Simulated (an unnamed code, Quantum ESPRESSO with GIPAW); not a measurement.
**Solid-state NMR of CaAlF5 by GIPAW**

The task is to compute the NMR parameters of CaAlF5 site by site.

Main program and level: Quantum ESPRESSO with GIPAW 8.0dev (patched build); DFT, PBEsol, plane-wave PAW (pslibrary 1.0.0 recipes), scalar-relativistic, GIPAW; a patched development version of the program.

### Step 1. Starting point

Symmetry: C2/c, No. 15, monoclinic system. The conventional cell has a = 8.712 Å, b = 6.317 Å, c = 7.349 Å, α = 90.00°, β = 115.04°, γ = 90.00°. Nearest to Ca lie 7 F at 2.19 to 2.51 Å. Nearest to Al lie 6 F at 1.77 to 1.87 Å. Nearest to F lie 1 Al at 1.77 Å and 1 Ca at 2.19 Å. F has 1 Al at 1.82 Å and 2 Ca at 2.29 to 2.34 Å nearest. Nearest to F lie 2 Al at 1.87 Å and 1 Ca at 2.51 Å. Farther neighbours and most contacts between anions are not listed.

The cell is an entry of the Crystallography Open Database; it need not be the form that is stable at ambient conditions.

This structure had its atoms relaxed beforehand (DFT, PBEsol, plane-wave PAW (pslibrary 1.0.0 recipes), Quantum ESPRESSO with GIPAW), starting from the database entry, since shieldings follow bond lengths closely.

### Step 2. Self-consistent run

First the ground state. The response equations take the occupied wavefunctions as exact, so conv_thr is set much tighter than for an energy. No empty states are asked for: the response is solved without them. The mesh has a spacing of 0.48 Å⁻¹ at most. The PAW files were made with ld1.x from the pslibrary 1.0.0 recipes, with GIPAW reconstruction switched on (the recipe of F slightly mended, as the packaged one fails to give a sound file).

Input file scf.in:

```
&control
  calculation = 'scf'
  prefix = 'x'
  outdir = './tmp/'
  pseudo_dir = './'
/
&system
  ibrav = 0
  nat = 14
  ntyp = 3
  ecutwfc = 55
  ecutrho = 330
  nbnd = 48
/
&electrons
  conv_thr = 1.0d-10
  mixing_beta = 0.7
  electron_maxstep = 100
/
ATOMIC_SPECIES
  Ca 40.078 Ca.pbesol-spn-kjpaw_psl.1.0.0-gipaw.UPF
  Al 26.982 Al.pbesol-n-kjpaw_psl.1.0.0-gipaw.UPF
  F 18.998 F.pbesol-n-kjpaw_psl.1.0.0-gipaw.UPF
CELL_PARAMETERS angstrom
  4.35600000 -3.15850000 0.00000000
  4.35600000 3.15850000 0.00000000
  -3.11047072 0.00000000 6.65828603
ATOMIC_POSITIONS crystal
  Ca 0.54313132 0.45686868 0.25000000
  Ca 0.45686868 0.54313132 0.75000000
  Al 0.00000000 0.00000000 0.00000000
  Al 0.00000000 0.00000000 0.50000000
  F 0.75883204 0.79438015 0.88578643
  F 0.20561985 0.24116796 0.61421357
  F 0.24116796 0.20561985 0.11421357
  F 0.79438015 0.75883204 0.38578643
  F 0.72614171 0.29689873 0.97363222
  F 0.70310127 0.27385829 0.52636778
  F 0.27385829 0.70310127 0.02636778
  F 0.29689873 0.72614171 0.47363222
  F 0.94078163 0.05921837 0.25000000
  F 0.05921837 0.94078163 0.75000000
K_POINTS automatic
  3 3 2 0 0 0
```

Run with:

```bash
$ mpirun -np 4 pw.x -nk 4 -in scf.in > scf.out
```

Log:

```text
using ibrav=0 with symmetry is DISCOURAGED, use correct ibrav instead

     bravais-lattice index     =            0
     lattice parameter (alat)  =      10.1679  a.u.
     unit-cell volume          =    1236.3966 (a.u.)^3
     number of atoms/cell      =           14
     number of atomic types    =            3
     number of electrons       =        96.00
     number of Kohn-Sham states=           48
     kinetic-energy cutoff     =      55.0000  Ry
     charge density cutoff     =     330.0000  Ry
     scf convergence threshold =      1.0E-10
     mixing beta               =       0.7000
     number of iterations used =            8  plain     mixing
     Exchange-correlation= SLA-PW-PSX-PSC
                           (   1   4  10   8   0   0   0)
[...]
Ca               10.00    40.07800     Ca( 1.00)
     Al                3.00    26.98200     Al( 1.00)
     F                 7.00    18.99800     F ( 1.00)

      4 Sym. Ops., with inversion, found ( 2 have fractional translation)
[...]
number of k points=     8
[...]
Dense  grid:   125199 G-vectors     FFT dimensions: (  60,  60,  90)

     Smooth grid:    68105 G-vectors     FFT dimensions: (  48,  48,  72)

     Check: negative core charge=   -0.000002

     Initial potential from superposition of free atoms

     starting charge      95.9864, renormalised to      96.0000
     Starting wfcs are   64 randomized atomic wfcs

     Self-consistent Calculation

     iteration #  1     ecut=    55.00 Ry     beta= 0.70
     Davidson diagonalization with overlap
     ethr =  1.00E-02,  avg # of iterations =  2.0

     total energy              =    -929.58884163 Ry
     estimated scf accuracy    <       1.68086664 Ry

     iteration #  2     ecut=    55.00 Ry     beta= 0.70
     Davidson diagonalization with overlap
     ethr =  1.75E-03,  avg # of iterations =  4.2

     total energy              =    -930.26002761 Ry
     estimated scf accuracy    <       1.41795847 Ry

     iteration #  3     ecut=    55.00 Ry     beta= 0.70
     Davidson diagonalization with overlap
     ethr =  1.48E-03,  avg # of iterations =  2.0

     total energy              =    -930.48754372 Ry
     estimated scf accuracy    <       0.03352558 Ry

[...]
total energy              =    -930.52969604 Ry
[...]
iteration # 15     ecut=    55.00 Ry     beta= 0.70
     Davidson diagonalization with overlap
     ethr =  1.46E-12,  avg # of iterations =  6.0

     total energy              =    -930.52969604 Ry
     estimated scf accuracy    <          5.6E-10 Ry

     iteration # 16     ecut=    55.00 Ry     beta= 0.70
     Davidson diagonalization with overlap
     ethr =  5.78E-13,  avg # of iterations =  5.1

     End of self-consistent calculation
     [one-electron energies left out]

!    total energy              =    -930.52969604 Ry
     total all-electron energy =     -5681.778527 Ry
     estimated scf accuracy    <          3.3E-11 Ry

     The total energy is the sum of the following terms:
     one-electron contribution =    -314.68316589 Ry
     hartree contribution      =     211.46473699 Ry
     xc contribution           =    -124.66181957 Ry
     ewald contribution        =    -411.35072678 Ry
     one-center paw contrib.   =    -291.29872078 Ry

     convergence has been achieved in  16 iterations
[...]
JOB DONE.
```

Elapsed: 67 s, on 4 MPI ranks of Arm Neoverse V1, shared host; peak memory 1.1 GiB.

It converged in 16 cycles to an estimated accuracy of 3e-11 Ry, on 8 irreducible k-points.

### Step 3. Shieldings

The job finds the current that a weak uniform field induces (applied as a long wave, q_gipaw) and the field that this current makes at each nucleus. On atoms with p or d valence electrons much of the paramagnetic part arises close to the nucleus, where the PAW partial waves rebuild the true states. pawproj makes the reconstruction use the PAW data sets' own projectors.

Input file nmr.in:

```
&inputgipaw
  job = 'nmr'
  prefix = 'x'
  tmp_dir = './tmp/'
  restart_mode = 'from_scratch'
  verbosity = 'low'
  q_gipaw = 0.01
  spline_ps = .true.
  conv_threshold = 1.0d-11
  use_nmr_macroscopic_shape = .false.
  pawproj(1) = .true.
  pawproj(2) = .true.
  pawproj(3) = .true.
/
```

Run with:

```bash
$ mpirun -np 4 gipaw.x -in nmr.in > nmr.out
```

Log:

```text
[banner, memory and clock lines left out]
[a note of our patched build left out]

     Parallelizing q-star over 1 images

     IMPORTANT: XC functional enforced from input :
     Exchange-correlation= PBESOL
                           (   1   4  10   8   0   0   0)
     Any further DFT definition will be discarded
     Please, verify this is what you really want

     Check: negative core charge=   -0.000002
[...]
projs nearly linearly dependent: l=0  n1,n2= 1, 2  s=  0.99168239
[...]
alpha_pv=     71.8457 eV

     spline_ps is .false., expect some extrapolation errors

     q-space interpolation up to    66.00 Rydberg

     GIPAW job: nmr
     NMR macroscopic correction: no
[...]
Computing the magnetic susceptibility     isolve=0    ethr=  0.1000E-10
     Starting from scratch
     k-point #    1 of     8      pool #  1    cpu time:       2.0
[...]
End of magnetic susceptibility calculation

     f-sum rule (1st term):
           -83.4639         -0.0000          0.0101
            -0.0000        -83.4986         -0.0000
             0.0101          0.0000        -83.4829

     f-sum rule (2nd term):
            -4.2410         -0.0000         -0.0095
            -0.0000         -4.2054          0.0000
            -0.0095          0.0000         -4.2225

     f-sum rule (should be   -87.6786):
           -87.7049         -0.0000          0.0006
            -0.0000        -87.7041         -0.0000
             0.0006          0.0000        -87.7054

[... susceptibilities left out ...]
     Contributions to the NMR chemical shifts: -------------------------------

     Macroscopic shape contribution in ppm:                    0.00
             0.0000          0.0000          0.0000
             0.0000          0.0000          0.0000
             0.0000          0.0000          0.0000

     Core contribution in ppm:

     Atom  1  Ca  pos: (  0.665053 -0.050638  0.309365)  core sigma:        1264.01
     Atom  2  Ca  pos: (  0.376008  0.050638  0.928096)  core sigma:        1264.01
     Atom  3  Al  pos: (  0.000000  0.000000  0.000000)  core sigma:         765.91
     Atom  4  Al  pos: ( -0.289045  0.000000  0.618731)  core sigma:         765.91
     Atom  5  F   pos: (  0.745378  0.020867  1.096127)  core sigma:         305.83
     Atom  6  F   pos: (  0.006638  0.020867  0.760066)  core sigma:         305.83
     Atom  7  F   pos: (  0.295683 -0.020867  0.141335)  core sigma:         305.83
     Atom  8  F   pos: (  1.034423 -0.020867  0.477396)  core sigma:         305.83
     Atom  9  F   pos: (  0.265381 -0.251973  1.204832)  core sigma:         305.83
     Atom 10  F   pos: (  0.486634 -0.251973  0.651360)  core sigma:         305.83
     Atom 11  F   pos: (  0.775679  0.251973  0.032629)  core sigma:         305.83
     Atom 12  F   pos: (  0.554426  0.251973  0.586102)  core sigma:         305.83
     Atom 13  F   pos: (  0.665053 -0.517492  0.309365)  core sigma:         305.83
     Atom 14  F   pos: (  0.376008  0.517492  0.928096)  core sigma:         305.83

     Bare contribution in ppm:

     Atom  1  Ca  pos: (  0.665053 -0.050638  0.309365)  bare sigma:         109.14
[...]
Atom  2  Ca  pos: (  0.376008  0.050638  0.928096)  bare sigma:         109.14
[...]
Atom  3  Al  pos: (  0.000000  0.000000  0.000000)  bare sigma:         -16.86
[...]
Atom  4  Al  pos: ( -0.289045  0.000000  0.618731)  bare sigma:         -16.86
[...]
Atom  5  F   pos: (  0.745378  0.020867  1.096127)  bare sigma:          88.72
[...]
Atom  6  F   pos: (  0.006638  0.020867  0.760066)  bare sigma:          88.72
[...]
Atom  7  F   pos: (  0.295683 -0.020867  0.141335)  bare sigma:          88.72
[...]
Atom  8  F   pos: (  1.034423 -0.020867  0.477396)  bare sigma:          88.72
[...]
Atom  9  F   pos: (  0.265381 -0.251973  1.204832)  bare sigma:          86.46
[...]
Atom 10  F   pos: (  0.486634 -0.251973  0.651360)  bare sigma:          86.46
[...]
Atom 11  F   pos: (  0.775679  0.251973  0.032629)  bare sigma:          86.46
[...]
Atom 12  F   pos: (  0.554426  0.251973  0.586102)  bare sigma:          86.46
[...]
Atom 13  F   pos: (  0.665053 -0.517492  0.309365)  bare sigma:          93.17
[...]
Atom 14  F   pos: (  0.376008  0.517492  0.928096)  bare sigma:          93.17
[...]
Diamagnetic contribution in ppm:

     Atom  1  Ca  pos: (  0.665053 -0.050638  0.309365)  dia sigma:          -3.47
[...]
Atom  2  Ca  pos: (  0.376008  0.050638  0.928096)  dia sigma:          -3.47
[...]
Atom  3  Al  pos: (  0.000000  0.000000  0.000000)  dia sigma:           2.07
[...]
Atom  4  Al  pos: ( -0.289045  0.000000  0.618731)  dia sigma:           2.07
[...]
Atom  5  F   pos: (  0.745378  0.020867  1.096127)  dia sigma:          43.50
[...]
Atom  6  F   pos: (  0.006638  0.020867  0.760066)  dia sigma:          43.50
[...]
Atom 11  F   pos: (  0.775679  0.251973  0.032629)  para sigma:         139.06
[...]
Atom 12  F   pos: (  0.554426  0.251973  0.586102)  para sigma:         139.06
[...]
Atom 13  F   pos: (  0.665053 -0.517492  0.309365)  para sigma:         163.76
[...]
Atom 14  F   pos: (  0.376008  0.517492  0.928096)  para sigma:         163.76
[...]
Paramagnetic US occ-occ contribution in ppm:

     Atom  1  Ca  pos: (  0.665053 -0.050638  0.309365)  para_oo sigma:          -3.77
[...]
Atom  2  Ca  pos: (  0.376008  0.050638  0.928096)  para_oo sigma:          -3.77
[...]
Atom  3  Al  pos: (  0.000000  0.000000  0.000000)  para_oo sigma:          -2.34
[...]
Atom  4  Al  pos: ( -0.289045  0.000000  0.618731)  para_oo sigma:          -2.34
[...]
Atom  5  F   pos: (  0.745378  0.020867  1.096127)  para_oo sigma:          -0.35
[...]
Atom  6  F   pos: (  0.006638  0.020867  0.760066)  para_oo sigma:          -0.35
[...]
Atom  7  F   pos: (  0.295683 -0.020867  0.141335)  para_oo sigma:          -0.35
[...]
Atom  8  F   pos: (  1.034423 -0.020867  0.477396)  para_oo sigma:          -0.35
[...]
Atom  9  F   pos: (  0.265381 -0.251973  1.204832)  para_oo sigma:          -0.15
[...]
Atom 10  F   pos: (  0.486634 -0.251973  0.651360)  para_oo sigma:          -0.15
[...]
Atom 11  F   pos: (  0.775679  0.251973  0.032629)  para_oo sigma:          -0.15
[...]
Atom 12  F   pos: (  0.554426  0.251973  0.586102)  para_oo sigma:          -0.15
[...]
Atom 13  F   pos: (  0.665053 -0.517492  0.309365)  para_oo sigma:          -1.05
[...]
Atom 14  F   pos: (  0.376008  0.517492  0.928096)  para_oo sigma:          -1.05
[...]
Paramagnetic US L_R Q_R contribution in ppm:

     Atom  1  Ca  pos: (  0.665053 -0.050638  0.309365)  para_lq sigma:         264.30
[...]
Atom  2  Ca  pos: (  0.376008  0.050638  0.928096)  para_lq sigma:         264.30
[...]
Atom  3  Al  pos: (  0.000000  0.000000  0.000000)  para_lq sigma:          -7.84
[...]
Atom  4  Al  pos: ( -0.289045  0.000000  0.618731)  para_lq sigma:          -7.84
[...]
Atom  5  F   pos: (  0.745378  0.020867  1.096127)  para_lq sigma:        -302.88
[...]
Atom  6  F   pos: (  0.006638  0.020867  0.760066)  para_lq sigma:        -302.88
[...]
Atom  7  F   pos: (  0.295683 -0.020867  0.141335)  para_lq sigma:        -302.88
[...]
Atom  8  F   pos: (  1.034423 -0.020867  0.477396)  para_lq sigma:        -302.88
[...]
Atom  9  F   pos: (  0.265381 -0.251973  1.204832)  para_lq sigma:        -302.88
[...]
Atom 10  F   pos: (  0.486634 -0.251973  0.651360)  para_lq sigma:        -302.88
[...]
Atom 11  F   pos: (  0.775679  0.251973  0.032629)  para_lq sigma:        -302.88
[...]
Atom 12  F   pos: (  0.554426  0.251973  0.586102)  para_lq sigma:        -302.88
[...]
Atom 13  F   pos: (  0.665053 -0.517492  0.309365)  para_lq sigma:        -299.21
[...]
Atom 14  F   pos: (  0.376008  0.517492  0.928096)  para_lq sigma:        -299.21
[...]
Total NMR chemical shifts in ppm: ---------------------------------------
     (adopting the Simpson convention for anisotropy and asymmetry)-----------

     Atom  1  Ca  pos: (  0.665053 -0.050638  0.309365)  Total sigma:        1132.07
          1159.5987          0.0000         14.7029
            -0.0000       1104.1311          0.0000
            14.8467          0.0000       1132.4790

     Ca      1    anisotropy:     51.03    eta:    0.6423
[...]
Atom  2  Ca  pos: (  0.376008  0.050638  0.928096)  Total sigma:        1132.07
[... its tensor is left out ...]
     Atom  3  Al  pos: (  0.000000  0.000000  0.000000)  Total sigma:         547.83
           561.6268         -2.0479         15.8058
            -1.6063        545.8238         -1.9006
            15.5332         -1.1874        536.0405

     Al      3    anisotropy:     32.19    eta:    0.7938
[...]
Atom  4  Al  pos: ( -0.289045  0.000000  0.618731)  Total sigma:         547.83
[... its tensor is left out ...]
     Atom  5  F   pos: (  0.745378  0.020867  1.096127)  Total sigma:         282.67
           363.2345        -11.2822         64.3420
            -9.1943        230.8513          1.1697
            64.0139          0.2048        253.9188

     F       5    anisotropy:    166.06    eta:    0.1043
[...]
Atom  6  F   pos: (  0.006638  0.020867  0.760066)  Total sigma:         282.67
[... its tensor is left out ...]
     Atom  7  F   pos: (  0.295683 -0.020867  0.141335)  Total sigma:         282.67
[... its tensor is left out ...]
     Atom  8  F   pos: (  1.034423 -0.020867  0.477396)  Total sigma:         282.67
[... its tensor is left out ...]
     Atom  9  F   pos: (  0.265381 -0.251973  1.204832)  Total sigma:         271.78
           242.3437          8.1786        -21.7905
             6.1533        294.0731        -11.0286
           -22.0352        -16.0283        278.9185

     F       9    anisotropy:    -59.55    eta:    0.7801
[...]
Atom 10  F   pos: (  0.486634 -0.251973  0.651360)  Total sigma:         271.78
[... its tensor is left out ...]
     Atom 11  F   pos: (  0.775679  0.251973  0.032629)  Total sigma:         271.78
[... its tensor is left out ...]
     Atom 12  F   pos: (  0.554426  0.251973  0.586102)  Total sigma:         271.78
[... its tensor is left out ...]
     Atom 13  F   pos: (  0.665053 -0.517492  0.309365)  Total sigma:         306.10
           291.6362         -0.0000        -19.9117
             0.0000        298.3368         -0.0000
           -20.1130          0.0000        328.3222

     F      13    anisotropy:     46.54    eta:    0.4997
[...]
Atom 14  F   pos: (  0.376008  0.517492  0.928096)  Total sigma:         306.10
[... its tensor is left out ...]
```

Elapsed: 10 min, on 4 MPI ranks; peak memory 0.6 GiB; 41 min of CPU time.

The f-sum rule is met to 0.027 of 87.7 (0.03 %). Converged shieldings require that this miss be small, but a small miss does not prove them.

From the symmetric part of each tensor, with principal values σ11 ≤ σ22 ≤ σ33: σ_iso is their mean, the span is σ33 − σ11 and the skew 3(σ_iso − σ22)/span. (gipaw.x prints an anisotropy in another convention.)

```csv
site,atom no.,atoms in cell,σ_iso (ppm),span (ppm),skew
Ca,1,2,1132,62,0.29
Al,3,2,547.8,40.7,0.16
F(1),5,4,282.7,171.8,0.87
F(2),9,4,271.8,75.0,-0.17
F(3),13,2,306.1,54.3,0.43
```

The macroscopic shape term is switched off. For a spherical sample the valence susceptibility of this run would add about 7 ppm to every site, a rough estimate, since the susceptibility converges slowly and lacks part of the PAW terms. Differences within the crystal don't depend on it, but shieldings of different compounds can't be compared to better than a few ppm without it.

In this run the largest span is that of F(1) (site symmetry 1), with principal values 221.5, 233.1 and 393.4 ppm.

How the isotropic values are made up (ppm). The core part is that of the free atom's core; bare is the current of the smooth valence states; the last two are what the PAW spheres add to the diamagnetic and the paramagnetic current:

```csv
site,core,bare,"reconstruction, dia","reconstruction, para"
Ca,1264.0,109.1,-3.5,-237.6
Al,765.9,-16.9,2.1,-203.3
F(1),305.8,88.7,43.5,-155.4
F(2),305.8,86.5,43.5,-164.0
F(3),305.8,93.2,43.6,-136.5
```

(Part 1 of 2 ends here.)

[Banner, clock, file and message-heading lines were taken out of the pw.x and gipaw.x logs.]

[Logs are printed without paths, hosts, clocks, repeated set-up lines and the standing remarks that a program may print on its own settings, such as how far it seeks lower states.]

[Hosts, paths, dates, database ids (printed as entryN), source tags and the programs' standing remarks are cut or masked in the printed files.]

[Where no reference line passes its bar on scatter, no shift is given, so a measured shift of this compound may stand uncompared.]
